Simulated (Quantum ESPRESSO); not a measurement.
## ZrO2 (Cubic zirconia): the LO frequency by hand

Wanted: the LO mode of ZrO2 (Cubic zirconia) from the TO mode and the field response.

Method: DFT LDA, scalar-relativistic, plane waves, PseudoDojo norm-conserving pseudopotentials, in Quantum ESPRESSO 7.5.

The database entry behind the starting cell differs from later determinations by our own check (about 0.5 % short), so it need not match the best structure at ambient conditions.

**1. The relaxed structure**

It takes space group Fm-3m (No. 225, cubic). The conventional cell has a = 5.024 Å, b = 5.024 Å, c = 5.024 Å, α = 90.00°, β = 90.00°, γ = 90.00°. Nearest to Zr lie 8 O at 2.18 Å. O has 4 Zr at 2.18 Å nearest. Farther neighbours and most contacts between anions are not listed.

This is the cell after its relaxation at this level of theory, not the database cell from which that began.

**2. What the response run gave**

A linear-response run on the relaxed cell, with the response to an electric field; only its zone-centre results are used. Cutoff 92 Ry, k mesh 8×8×8.

The program printed:

```text
[banners, grids, parts of the stress and lines that vanish by symmetry left out]
Program PHONON v.7.5
     Reading xml data from directory:

[...]
Exchange-correlation= PW
                           (   1   4   0   0   0   0   0)
[...]
kinetic-energy cut-off    =      92.0000  Ry
     charge density cut-off    =     368.0000  Ry
     convergence threshold     =      1.0E-18
[...]
Exchange-correlation= PW
                           (   1   4   0   0   0   0   0)
[...]
q = (   0.0000000   0.0000000   0.0000000 )
     49 Sym.Ops. (with q -> -q+G )
     G cutoff =  840.3082  (  25605 G-vectors)     FFT grid: ( 45, 45, 45)
     number of k points=    29
[...]
Mode symmetry, O_h (m-3m)  point group:
[...]
Dielectric constant
[...]
End of electric fields calculation
          Dielectric constant in cartesian axis
          (       5.770393253      -0.000000000      -0.000000000 )
          (      -0.000000000       5.770393253       0.000000000 )
          (      -0.000000000       0.000000000       5.770393253 )
          Effective charges (d Force / dE) in cartesian axis without acoustic sum rule applied (asr)
           atom    1  Zr    Mean Z*:        5.74221
      Ex  (        5.74221        0.00000        0.00000 )
      Ey  (        0.00000        5.74221       -0.00000 )
      Ez  (        0.00000       -0.00000        5.74221 )
           atom    2  O     Mean Z*:       -2.87095
      Ex  (       -2.87095        0.00000        0.00000 )
      Ey  (        0.00000       -2.87095       -0.00000 )
      Ez  (        0.00000       -0.00000       -2.87095 )
           atom    3  O     Mean Z*:       -2.87095
      Ex  (       -2.87095        0.00000        0.00000 )
      Ey  (        0.00000       -2.87095       -0.00000 )
      Ez  (        0.00000       -0.00000       -2.87095 )
          Effective charges Sum: Mean:        0.00031
[...]
Effective charges (d Force / dE) in cartesian axis with asr applied:
           atom    1  Zr    Mean Z*:        5.74211
[...]
atom    2  O     Mean Z*:       -2.87105
[...]
atom    3  O     Mean Z*:       -2.87105
[...]
Representation #   1 modes #   1   2   3
[...]
End of self-consistent calculation
     Convergence has been achieved
     Representation #   2 modes #   4   5   6
[...]
End of self-consistent calculation
     Convergence has been achieved
     Representation #   3 modes #   7   8   9
[...]
End of self-consistent calculation
     Convergence has been achieved
[...]
Dielectric constant in cartesian axis
          (       5.770393253      -0.000000000      -0.000000000 )
          (      -0.000000000       5.770393253       0.000000000 )
          (      -0.000000000       0.000000000       5.770393253 )
          Effective charges (d Force / dE) in cartesian axis without acoustic sum rule applied (asr)
           atom    1  Zr    Mean Z*:        5.74221
      Ex  (        5.74221        0.00000        0.00000 )
      Ey  (        0.00000        5.74221       -0.00000 )
      Ez  (        0.00000       -0.00000        5.74221 )
           atom    2  O     Mean Z*:       -2.87095
      Ex  (       -2.87095        0.00000        0.00000 )
      Ey  (        0.00000       -2.87095       -0.00000 )
      Ez  (        0.00000       -0.00000       -2.87095 )
           atom    3  O     Mean Z*:       -2.87095
      Ex  (       -2.87095        0.00000        0.00000 )
      Ey  (        0.00000       -2.87095       -0.00000 )
      Ez  (        0.00000       -0.00000       -2.87095 )
          Effective charges Sum: Mean:        0.00031
[...]
Effective charges (d Force / dE) in cartesian axis with asr applied:
           atom    1  Zr    Mean Z*:        5.74211
[...]
atom    2  O     Mean Z*:       -2.87105
[...]
atom    3  O     Mean Z*:       -2.87105
[...]
q = (    0.000000000   0.000000000   0.000000000 )
[...]
freq (    1) =       0.034547 [THz] =       1.152378 [cm-1]
     freq (    2) =       0.034547 [THz] =       1.152378 [cm-1]
     freq (    3) =       0.034547 [THz] =       1.152378 [cm-1]
     freq (    4) =       7.944273 [THz] =     264.992432 [cm-1]
     freq (    5) =       7.944273 [THz] =     264.992432 [cm-1]
     freq (    6) =       7.944273 [THz] =     264.992432 [cm-1]
     freq (    7) =      17.471812 [THz] =     582.796912 [cm-1]
     freq (    8) =      17.471812 [THz] =     582.796912 [cm-1]
     freq (    9) =      17.471812 [THz] =     582.796912 [cm-1]
[...]
Mode symmetry, O_h (m-3m)  point group:
     freq (   1-   3) =          1.2  [cm-1]   --> T_1u G_15  G_4- I
     freq (   4-   6) =        265.0  [cm-1]   --> T_1u G_15  G_4- I
     freq (   7-   9) =        582.8  [cm-1]   --> T_2g G_25' G_5+ R

   JOB DONE.
```

```csv
quantity,value
cell volume Ω (Å³),31.708
mass of Zr (u),91.224
mass of O (u),15.999
"Born charge of Zr, raw (e)",5.742
"Born charge of O, raw (e)",-2.871
ε∞,5.770
ω(TO) after the sum rule (cm⁻¹),265.0
```

**3. The calculation**

The charges must sum to zero over the cell; taking off their mean, 0.000 e, leaves Z* = 5.742 e on Zr. In the polar mode Zr moves against the two O, so the reduced mass is μ = 91.22 × 32.00 / 123.22 = 23.689 u.

A longitudinal wave builds up a field that adds to the restoring force: ω(LO)² = ω(TO)² + 4π Z*² / (μ Ω ε∞), in Hartree atomic units. With μ = 43182 electron masses and Ω = 213.98 bohr³ the second term is 7.7711e-06 Ha², or 374326 cm⁻² (1 Ha = 219474.6 cm⁻¹).

So ω(LO) = √(70214 + 374326) = 666.7 cm⁻¹, and by the Lyddane-Sachs-Teller relation ε₀ = ε∞ (ω(LO)/ω(TO))² = 36.53.

**4. Check against the program**

The analysis program adds the same non-analytic term to the full matrix, here for q along (1 0 0).

The program printed:

```text
[banners, grids, parts of the stress and lines that vanish by symmetry left out]
[banner, memory and clock lines left out]
Program DYNMAT v.7.5

     Reading Dynamical Matrix from file g.dyn
     ...Force constants read
     ...epsilon and Z* read

     Polarizability (A^3 units)
     multiply by 0.386081 for Clausius-Mossotti correction
        12.036867   -0.000000   -0.000000
        -0.000000   12.036867    0.000000
        -0.000000    0.000000   12.036867

     IR activities are in (D/A)^2/amu units

# mode   [cm-1]    [THz]      IR
    1      0.00    0.0000    0.0000
    2      0.00    0.0000    0.0000
[...]
8    582.79   17.4716    0.0000
    9    666.74   19.9883   32.1120

[end of the log left out, with the tail of the file of modes that dynmat.x writes under the same name]
```

ε₀ comes from the program's run without a direction of q.

```csv
quantity,by hand,program
ω(LO) (cm⁻¹),666.7,666.7
ε₀,36.53,36.53
```

**5. Outcome**

| Item | Value |
| --- | --- |
| TO mode | 265.0 cm⁻¹ |
| LO mode | 666.7 cm⁻¹ |
| static dielectric constant | 36.53 |

The LO mode of ZrO2 (Cubic zirconia) lies at 667 cm⁻¹, 402 cm⁻¹ above the TO mode; the formula meets the program within 0.1 cm⁻¹, as it must for a cubic crystal with one polar mode. ω(LO)² − ω(TO)² goes with Z*²/ε∞: an error of 5 % in ε∞ would move the LO mode by 13.5 cm⁻¹, and semilocal functionals tend to overestimate ε∞. These are harmonic values at zero temperature, at the volume of this functional, for the structure held cubic; stability elsewhere in the zone is no part of this calculation.

Measured cost of this study's runs, whether or not they are used above (LDA, ZrO2, 3 atoms, k-mesh 8×8×8, cutoff 92 Ry), on shared hosts:

| program | run | hardware | runs | wall time |
| --- | --- | --- | --- | --- |
| Quantum ESPRESSO's pw.x | SCF | 4 MPI ranks of Arm Neoverse V1 | 1 | 13 s |
| Quantum ESPRESSO's ph.x | phonons by linear response | 4 MPI ranks of Arm Neoverse V1 | 1 | 4.8 min |
| Quantum ESPRESSO's dynmat.x | zone-centre modes, IR and Raman | 1 thread of Arm Neoverse V1 | 2 | 0.45 to 0.47 s each |

Each time is that of one step. Some steps read the files of earlier runs, which need not all be listed here.

[Host names and launcher messages were left out of these logs when they were recorded.]

[Logs are printed without paths, hosts, clocks, repeated set-up lines and the standing remarks that a program may print on its own settings, such as how far it seeks lower states.]

[Hosts, paths, dates, database ids (printed as entryN), source tags and the programs' standing remarks are cut or masked in the printed files.]
